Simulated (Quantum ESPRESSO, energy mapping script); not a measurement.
# NiI2: J from the energies of magnetic orders

Aim: the exchange couplings of NiI2 from the energies of a few collinear orders, and the ordering temperature that they give.

Method: PBE with U = 6 eV on Ni d, ortho-atomic projectors; plane waves, U on orthogonalised atomic orbitals unless named otherwise, collinear spin, no spin–orbit coupling, in Quantum ESPRESSO 7.5.

The database entry behind the starting cell differs from later determinations by our own check (an axis about 0.9 % short against later determinations), so it need not match the best structure at ambient conditions.

### Step 1. Starting point

It takes space group R-3m (No. 166, trigonal). Conventional cell: a = 3.892 Å, b = 3.892 Å, c = 19.634 Å, α = 90.00°, β = 90.00°, γ = 120.00°. Nearest to Ni lie 6 I at 2.78 Å. Nearest to I lie 3 Ni at 2.78 Å. Farther neighbours and most contacts between anions are not listed.

The U corrects the self-interaction that lets semilocal functionals spread d and f electrons too far. Its value here is typed, not computed. These runs use Quantum ESPRESSO.

### Step 2. Which atoms carry moments

One run in the crystal's own cell, under PBE with U = 4.5 eV on Ni d, ortho-atomic projectors, Quantum ESPRESSO with GBRV potentials, shows which elements keep a moment. Transition or f elements with 0.3 μB or more enter the spin model; moments induced on other atoms do not.

Contents of pw.in:

```
&control
  calculation = 'scf'
  prefix = 'pw'
  outdir = './tmp/'
  pseudo_dir = './pseudo/'
  verbosity = 'low'
/
&system
  ibrav = 0
  nat = 3
  ntyp = 2
  ecutwfc = 45
  ecutrho = 360
  nbnd = 26
  occupations = 'smearing'
  smearing = 'fd'
  degauss = 0.00367493
  nspin = 2
  starting_magnetization(1) = 0.1111
/
&electrons
  conv_thr = 7.5e-09
  electron_maxstep = 120
  mixing_beta = 0.3
  mixing_mode = 'plain'
/
ATOMIC_SPECIES
  Ni 58.6934 Ni.upf
  I 126.9045 I.upf
CELL_PARAMETERS angstrom
  1.94600000 1.12352362 6.54466667
  -1.94600000 1.12352362 6.54466667
  0.00000000 -2.24704725 6.54466667
ATOMIC_POSITIONS crystal
  Ni 0.00000000 0.00000000 0.00000000
  I 0.25000000 0.25000000 0.25000000
  I 0.75000000 0.75000000 0.75000000
K_POINTS automatic
  7 7 7 0 0 0
HUBBARD {ortho-atomic}
U Ni-3d 4.5
```

Run with:

```sh
$ OMP_NUM_THREADS=1 mpirun -n 8 pw.x -nk 8 -in pw.in > pw.out
```

What it wrote:

```text
Program PWSCF v.7.5 starts
[...]
unit-cell volume          =     579.3759 (a.u.)^3
     number of atoms/cell      =            3
[...]
number of electrons       =        32.00
     number of Kohn-Sham states=           26
     kinetic-energy cutoff     =      45.0000  Ry
     charge density cutoff     =     360.0000  Ry
     scf convergence threshold =      7.5E-09
[...]
Exchange-correlation= SLA  PW   PBE  PBE
[...]
Hubbard projectors: ortho-atomic
     Hubbard parameters of DFT+U (Dudarev formulation) in eV:
[...]
atomic species   magnetization
[...]
12 Sym. Ops., with inversion, found
[...]
number of k points=    44  Fermi-Dirac smearing, width (Ry)=  0.0037
[...]
Number of occupied Hubbard levels =    8.0000
     Atomic wfc used for Hubbard projectors are orthogonalized
[...]
iteration #  1     ecut=    45.00 Ry     beta= 0.30
[...]
Number of occupied Hubbard levels =    3.3051
     total energy              =    -463.93810748 Ry
     estimated scf accuracy    <      29.19602216 Ry
     total magnetization       =     2.63 Bohr mag/cell
     absolute magnetization    =     2.73 Bohr mag/cell
     iteration #  2     ecut=    45.00 Ry     beta= 0.30
[...]
total energy              =    -473.42213850 Ry
     estimated scf accuracy    <      21.88473027 Ry
     total magnetization       =     0.12 Bohr mag/cell
     absolute magnetization    =     0.20 Bohr mag/cell
     iteration #  3     ecut=    45.00 Ry     beta= 0.30
[...]
total energy              =    -473.73716769 Ry
     estimated scf accuracy    <       4.77369690 Ry
     total magnetization       =     0.30 Bohr mag/cell
     absolute magnetization    =     0.31 Bohr mag/cell
[...]
total energy              =    -474.50365211 Ry
[...]
iteration # 15     ecut=    45.00 Ry     beta= 0.30
[...]
total energy              =    -474.50365220 Ry
     estimated scf accuracy    <       0.00000002 Ry
     total magnetization       =     2.00 Bohr mag/cell
     absolute magnetization    =     2.07 Bohr mag/cell
     iteration # 16     ecut=    45.00 Ry     beta= 0.30
[...]
Magnetic moment per site  (integrated on atomic sphere of radius R)
     atom   1 (R=0.166)  charge= 16.8517  magn=  1.4746
[...]
k =-0.2540-0.7332 0.2014 (  2949 PWs)   bands (ev):
[...]
k =-0.2540 1.0265-0.1007 (  2963 PWs)   bands (ev):
[...]
k =-0.2540 0.7332-0.0503 (  2951 PWs)   bands (ev):
[...]
k =-0.2540 0.4399 0.0000 (  2950 PWs)   bands (ev):
[...]
k =-0.5080 1.1731-0.0503 (  2958 PWs)   bands (ev):
[...]
k =-0.5080 0.8798 0.0000 (  2974 PWs)   bands (ev):
[...]
k =-0.7620 1.3198 0.0000 (  2952 PWs)   bands (ev):
[...]
k = 0.0000 0.0000 0.1510 (  2949 PWs)   bands (ev):
[...]
k = 1.0160 0.5866-0.2517 (  2955 PWs)   bands (ev):
[... cut ...]
[...]
------ SPIN DOWN ----------
          k = 0.0000 0.0000 0.0000 (  2931 PWs)   bands (ev):
[...]
k =-0.5080 1.1731-0.0503 (  2958 PWs)   bands (ev):
[...]
k = 0.0000 0.0000 0.1510 (  2949 PWs)   bands (ev):
[...]
k = 0.0000-0.5866 0.2517 (  2951 PWs)   bands (ev):
[...]
k =-0.0000 1.1731-0.0503 (  2963 PWs)   bands (ev):
[...]
k = 1.0160 0.5866-0.2517 (  2955 PWs)   bands (ev):
[...]
k = 1.0160 0.2933-0.2014 (  2958 PWs)   bands (ev):
[...]
k = 0.7620 0.4399-0.1510 (  2952 PWs)   bands (ev):
[...]
k = 0.0000 0.0000 0.3021 (  2954 PWs)   bands (ev):
[...]
k = 0.0000-0.2933 0.3524 (  2960 PWs)   bands (ev):
[...]
k =-0.2540-0.1466 0.4028 (  2957 PWs)   bands (ev):
[...]
k =-0.2540 1.3198 0.1510 (  2951 PWs)   bands (ev):
[...]
k = 1.2699 0.7332-0.2014 (  2951 PWs)   bands (ev):
[...]
k =-0.0000-0.0000 0.4531 (  2948 PWs)   bands (ev):
[...]
15.5309  16.8340
          k =-0.0000 1.7597 0.1510 (  2951 PWs)   bands (ev):
[...]
2.6320   3.2783   3.6811   4.7837   4.8005   5.2998   5.6503   7.4076
     7.8248  11.3905  12.3285  13.2983  13.5765  13.8148  14.3452  14.7297
    16.0852  16.5928
     the Fermi energy is     6.6861 ev
!    total energy              =    -474.50365228 Ry
     estimated scf accuracy    <          4.7E-09 Ry
     smearing contrib. (-TS)   =      -0.00000108 Ry
     internal energy E=F+TS    =    -474.50365121 Ry
     The total energy is F=E-TS. E is the sum of the following terms:
     one-electron contribution =    -377.47434182 Ry
     hartree contribution      =     200.26959491 Ry
     xc contribution           =    -132.39683209 Ry
     ewald contribution        =    -164.98006614 Ry
     Hubbard energy            =       0.07799394 Ry
     total magnetization       =     2.00 Bohr mag/cell
     absolute magnetization    =     2.07 Bohr mag/cell
     convergence has been achieved in  16 iterations
=------------------------------------------------------------------------------=
   JOB DONE.
=------------------------------------------------------------------------------=
```

The job ended after 53 s (8 MPI ranks of AMD EPYC 7B13 (Zen 3), shared host; peak memory 2 GiB).

Spin moment in the sphere by atom:

| atom | spin moment in the sphere (μB) |
| --- | --- |
| Ni1 | 1.47 |
| I2 | 0.17 |
| I3 | 0.17 |

The run ends ferromagnetic; Ni carries the moments.

### Step 3. Parallel start in cell A (6 atoms)

Each cell gets its own parallel run on the same mesh, so that most of the mesh error cancels in the differences.

The potential files are GBRV's for PBE; pw.x takes the functional from them.

Contents of pw.in:

```
&control
  calculation = 'scf'
  prefix = 'pw'
  outdir = './tmp/'
  pseudo_dir = './pseudo/'
  verbosity = 'low'
/
&system
  ibrav = 0
  nat = 6
  ntyp = 2
  ecutwfc = 45
  ecutrho = 360
  nbnd = 47
  occupations = 'smearing'
  smearing = 'fd'
  degauss = 0.00367493
  nspin = 2
  starting_magnetization(1) = 0.1111
/
&electrons
  conv_thr = 1.5e-08
  electron_maxstep = 120
  mixing_beta = 0.3
  mixing_mode = 'plain'
/
ATOMIC_SPECIES
  Ni 58.6934 Ni.upf
  I 126.9045 I.upf
CELL_PARAMETERS angstrom
  -1.94600000 3.37057087 0.00000000
  -5.83800000 -3.37057087 0.00000000
  1.94600000 1.12352362 6.54466667
ATOMIC_POSITIONS crystal
  Ni 0.50000000 0.50000000 0.00000000
  Ni 0.00000000 0.00000000 0.00000000
  I 0.50000000 0.75000000 0.75000000
  I 0.00000000 0.25000000 0.75000000
  I 0.50000000 0.25000000 0.25000000
  I 0.00000000 0.75000000 0.25000000
K_POINTS automatic
  6 4 4 0 0 0
HUBBARD {ortho-atomic}
U Ni-3d 6
```

What it wrote:

```text
[banner, memory and clock lines left out]
Program PWSCF v.7.5 starts
[...]
unit-cell volume          =    1158.7518 (a.u.)^3
     number of atoms/cell      =            6
[...]
number of electrons       =        64.00
     number of Kohn-Sham states=           47
     kinetic-energy cutoff     =      45.0000  Ry
     charge density cutoff     =     360.0000  Ry
     scf convergence threshold =      1.5E-08
[...]
Exchange-correlation= SLA  PW   PBE  PBE
[...]
Hubbard projectors: ortho-atomic
     Hubbard parameters of DFT+U (Dudarev formulation) in eV:
[...]
atomic species   magnetization
[...]
4 Sym. Ops., with inversion, found
[...]
number of k points=    40  Fermi-Dirac smearing, width (Ry)=  0.0037
[...]
Number of occupied Hubbard levels =   16.0000
     Atomic wfc used for Hubbard projectors are orthogonalized
[...]
iteration #  1     ecut=    45.00 Ry     beta= 0.30
[...]
Number of occupied Hubbard levels =    7.8339
     total energy              =    -931.77574522 Ry
     estimated scf accuracy    <      49.59566219 Ry
     total magnetization       =     6.47 Bohr mag/cell
     absolute magnetization    =     6.73 Bohr mag/cell
     iteration #  2     ecut=    45.00 Ry     beta= 0.30
[...]
total energy              =    -946.47345960 Ry
     estimated scf accuracy    <      36.92075541 Ry
     total magnetization       =     0.18 Bohr mag/cell
     absolute magnetization    =     0.44 Bohr mag/cell
     iteration #  3     ecut=    45.00 Ry     beta= 0.30
[...]
total energy              =    -947.50155584 Ry
     estimated scf accuracy    <       7.24935707 Ry
     total magnetization       =     1.05 Bohr mag/cell
     absolute magnetization    =     1.06 Bohr mag/cell
     iteration #  4     ecut=    45.00 Ry     beta= 0.30
[...]
total energy              =    -948.52856177 Ry
     estimated scf accuracy    <       1.48875315 Ry
     total magnetization       =     4.00 Bohr mag/cell
     absolute magnetization    =     4.19 Bohr mag/cell
     iteration #  5     ecut=    45.00 Ry     beta= 0.30
[...]
total energy              =    -948.93329617 Ry
     estimated scf accuracy    <       0.31116489 Ry
     total magnetization       =     4.00 Bohr mag/cell
     absolute magnetization    =     4.06 Bohr mag/cell
     iteration #  6     ecut=    45.00 Ry     beta= 0.30
[...]
total energy              =    -948.94397296 Ry
     estimated scf accuracy    <       0.05817434 Ry
     total magnetization       =     4.00 Bohr mag/cell
     absolute magnetization    =     4.10 Bohr mag/cell
     iteration #  7     ecut=    45.00 Ry     beta= 0.30
[...]
total energy              =    -948.95777894 Ry
     estimated scf accuracy    <       0.01080459 Ry
     total magnetization       =     4.00 Bohr mag/cell
     absolute magnetization    =     4.12 Bohr mag/cell
     iteration #  8     ecut=    45.00 Ry     beta= 0.30
[...]
total energy              =    -948.95784407 Ry
     estimated scf accuracy    <       0.01155618 Ry
     total magnetization       =     4.00 Bohr mag/cell
     absolute magnetization    =     4.13 Bohr mag/cell
     iteration #  9     ecut=    45.00 Ry     beta= 0.30
[...]
total energy              =    -948.95790425 Ry
     estimated scf accuracy    <       0.00408154 Ry
     total magnetization       =     4.00 Bohr mag/cell
     absolute magnetization    =     4.12 Bohr mag/cell
     iteration # 10     ecut=    45.00 Ry     beta= 0.30
[...]
total energy              =    -948.95801791 Ry
     estimated scf accuracy    <       0.00123567 Ry
     total magnetization       =     4.00 Bohr mag/cell
     absolute magnetization    =     4.12 Bohr mag/cell
[...]
total energy              =    -948.95823783 Ry
[...]
total energy              =    -948.95825069 Ry
[...]
total energy              =    -948.95825496 Ry
[...]
iteration # 14     ecut=    45.00 Ry     beta= 0.30
[...]
total energy              =    -948.95825530 Ry
     estimated scf accuracy    <       0.00000146 Ry
     total magnetization       =     4.00 Bohr mag/cell
     absolute magnetization    =     4.12 Bohr mag/cell
     iteration # 15     ecut=    45.00 Ry     beta= 0.30
[...]
total energy              =    -948.95825867 Ry
     estimated scf accuracy    <       0.00000089 Ry
     total magnetization       =     4.00 Bohr mag/cell
     absolute magnetization    =     4.12 Bohr mag/cell
     iteration # 16     ecut=    45.00 Ry     beta= 0.30
[...]
total energy              =    -948.95825907 Ry
     estimated scf accuracy    <       0.00000025 Ry
[...]
-0.000  0.468  0.000  0.000  0.351
      -0.000  0.000  0.468  0.351  0.000
       0.000  0.000  0.351  0.752 -0.000
       0.000  0.351  0.000 -0.000  0.752
     Number of occupied Hubbard levels =   16.8038
 ------ SPIN UP ------------
          k = 0.0000 0.0000 0.0000 (  5887 PWs)   bands (ev):
   -98.7000 -98.7000 -59.1271 -59.1270 -59.0413 -59.0410 -59.0409 -59.0409
    -7.0682  -6.0469  -5.9486  -5.8065  -0.4431  -0.4423  -0.4101  -0.1127
     0.1142   0.1236   0.4771   0.4928   0.4934   0.6345   1.6100   1.6774
     1.9060   4.1400   4.2874   5.8094   5.8980   5.9452   5.9760   5.9762
     6.0646   6.0649   8.4666   9.9044  10.9558  11.0000  11.5419  12.7786
    12.7789  12.7861  12.9883  14.6056  15.0551  15.0554  15.4810
          k = 0.0000 0.0000 0.1487 (  5909 PWs)   bands (ev):
   -98.7000 -98.6999 -59.1271 -59.1270 -59.0413 -59.0410 -59.0409 -59.0409
    -6.9637  -6.2054  -5.9395  -5.8217  -0.4419  -0.4411  -0.4128  -0.1657
     0.1596   0.1964   0.4865   0.4928   0.4933   0.6343   1.7263   2.0536
     2.1080   3.8557   4.4101   4.8906   5.3045   5.7396   5.8445   5.8447
     6.1913   6.1916   8.9763  10.6729  11.1243  11.4773  12.0344  12.4166
    12.9049  12.9052  13.4760  14.1977  15.2270  15.2273  15.5759
          k =-0.0000 0.0000-0.2973 (  5902 PWs)   bands (ev):
[...]
13.1084  13.1277  14.1634  14.2443  14.9110  15.2620  15.3082
          k =-0.1250-0.0722 0.0496 (  5875 PWs)   bands (ev):
[...]
13.0708  13.2068  13.2380  14.3590  14.8599  15.2920  15.5814
          k =-0.1250-0.0722 0.1982 (  5910 PWs)   bands (ev):
[...]
13.2985  13.3578  13.8763  13.9951  14.4047  14.8178  15.2765
          k =-0.1250-0.0722-0.2478 (  5911 PWs)   bands (ev):
[...]
13.2782  13.6188  13.6220  14.0542  14.3452  14.7633  15.3437
          k =-0.1250-0.0722-0.0991 (  5890 PWs)   bands (ev):
[...]
12.6521  13.1700  13.3308  13.7881  15.1032  15.3322  15.5631
          k = 0.2500 0.1443-0.0991 (  5872 PWs)   bands (ev):
[...]
13.6216  13.6216  13.9139  13.9139  15.0282  15.0282  15.7628
          k = 0.2500 0.1443 0.0496 (  5903 PWs)   bands (ev):
[...]
13.2746  13.4804  13.5693  13.9066  14.6043  14.9030  15.7964
          k = 0.2500 0.1443-0.3965 (  5910 PWs)   bands (ev):
[...]
[... cut ...]
    13.3210  13.3372  13.9224  13.9270  14.0115  14.6236  15.0588
          k =-0.2083 0.0722 0.0496 (  5888 PWs)   bands (ev):
[...]
k =-0.2083 0.0722 0.1982 (  5909 PWs)   bands (ev):
[...]
k =-0.2083 0.0722-0.2478 (  5907 PWs)   bands (ev):
[...]
k =-0.2083 0.0722-0.0991 (  5892 PWs)   bands (ev):
[...]
k = 0.1667 0.2887-0.0991 (  5890 PWs)   bands (ev):
[...]
k = 0.1667 0.2887 0.0496 (  5899 PWs)   bands (ev):
[...]
k = 0.1667 0.2887-0.3965 (  5894 PWs)   bands (ev):
[...]
k =-0.1667 0.2887 0.0000 (  5910 PWs)   bands (ev):
[...]
k =-0.1667 0.2887 0.1487 (  5902 PWs)   bands (ev):
[...]
k =-0.1667 0.2887-0.2973 (  5912 PWs)   bands (ev):
[...]
k =-0.2917 0.2165 0.0496 (  5924 PWs)   bands (ev):
[...]
k =-0.2917 0.2165 0.1982 (  5908 PWs)   bands (ev):
[...]
k =-0.2917 0.2165-0.2478 (  5919 PWs)   bands (ev):
[...]
k =-0.2917 0.2165-0.0991 (  5905 PWs)   bands (ev):
[...]
k = 0.0833 0.4330-0.0991 (  5908 PWs)   bands (ev):
[...]
k = 0.0833 0.4330 0.0496 (  5919 PWs)   bands (ev):
[...]
k = 0.0833 0.4330-0.3965 (  5920 PWs)   bands (ev):
[...]
k = 0.2500-0.4330-0.0000 (  5916 PWs)   bands (ev):
[...]
k = 0.2500-0.4330 0.1487 (  5918 PWs)   bands (ev):
[...]
k = 0.2500-0.4330-0.2973 (  5912 PWs)   bands (ev):
[...]
k = 0.1250-0.5052 0.0496 (  5908 PWs)   bands (ev):
[...]
k = 0.1250-0.5052 0.1982 (  5916 PWs)   bands (ev):
[...]
k = 0.1250-0.5052-0.2478 (  5910 PWs)   bands (ev):
[...]
12.6589  12.6589  13.6086  13.6086  16.6371  16.6371  17.5405
          k = 0.1250-0.5052-0.0991 (  5906 PWs)   bands (ev):
[...]
12.8252  12.8252  13.4209  13.4209  16.3186  16.3186  16.7986
          k = 0.5000-0.2887-0.0991 (  5896 PWs)   bands (ev):
[...]
13.3122  13.3122  14.3216  14.3216  15.0263  15.0263  16.0815
          k = 0.5000-0.2887 0.0496 (  5910 PWs)   bands (ev):
[...]
12.5726  12.5726  13.6319  13.6319  16.4181  16.4181  17.3516
          k = 0.5000-0.2887-0.3965 (  5912 PWs)   bands (ev):
   -96.6165 -96.6165 -57.0674 -57.0673 -57.0406 -57.0406 -57.0402 -57.0402
    -5.7997  -5.7997  -5.5276  -5.5276   0.7672   0.7673   1.5472   1.5472
     1.7809   1.7809   2.0311   2.0311   2.2787   2.2787   4.2797   4.2797
     4.4311   4.4311   4.8566   4.8566   4.9039   4.9040   7.9891   7.9892
     8.0997   8.0997   8.7564   8.7564  11.0465  11.0465  11.7209  11.7209
    12.9382  12.9382  13.1324  13.1324  15.6988  15.6988  19.1565
     the Fermi energy is     6.8057 ev
!    total energy              =    -948.95825942 Ry
     estimated scf accuracy    <          4.5E-09 Ry
     smearing contrib. (-TS)   =      -0.00000013 Ry
     internal energy E=F+TS    =    -948.95825930 Ry
     The total energy is F=E-TS. E is the sum of the following terms:
     one-electron contribution =    -754.16340946 Ry
     hartree contribution      =     399.77201976 Ry
     xc contribution           =    -264.79051707 Ry
     ewald contribution        =    -329.96013228 Ry
     Hubbard energy            =       0.18377975 Ry
     total magnetization       =     4.00 Bohr mag/cell
     absolute magnetization    =     4.12 Bohr mag/cell
     convergence has been achieved in  18 iterations
```

Wall time 86 s (8 MPI ranks); peak memory 1.9 GiB.

Spin moment in the sphere by atom:

| atom | spin moment in the sphere (μB) |
| --- | --- |
| Ni1 | 1.55 |
| Ni2 | 1.55 |
| I3 | 0.15 |
| I4 | 0.15 |
| I5 | 0.15 |
| I6 | 0.15 |

The run ends ferromagnetic.

(Part 1 of 3 ends here.)

[Logs and program files are shortened in this print: banners, set-up blocks, solver, clock and traceback lines can be left out without a mark of their own.]

[Logs are printed without paths, hosts, clocks, repeated set-up lines and the standing remarks that a program may print on its own settings, such as how far it seeks lower states.]

[Hosts, paths, dates, database ids (printed as entryN), source tags and the programs' standing remarks are cut or masked in the printed files.]

[Where a cell is said to come from a database of computed structures, the database is the Materials Project.]
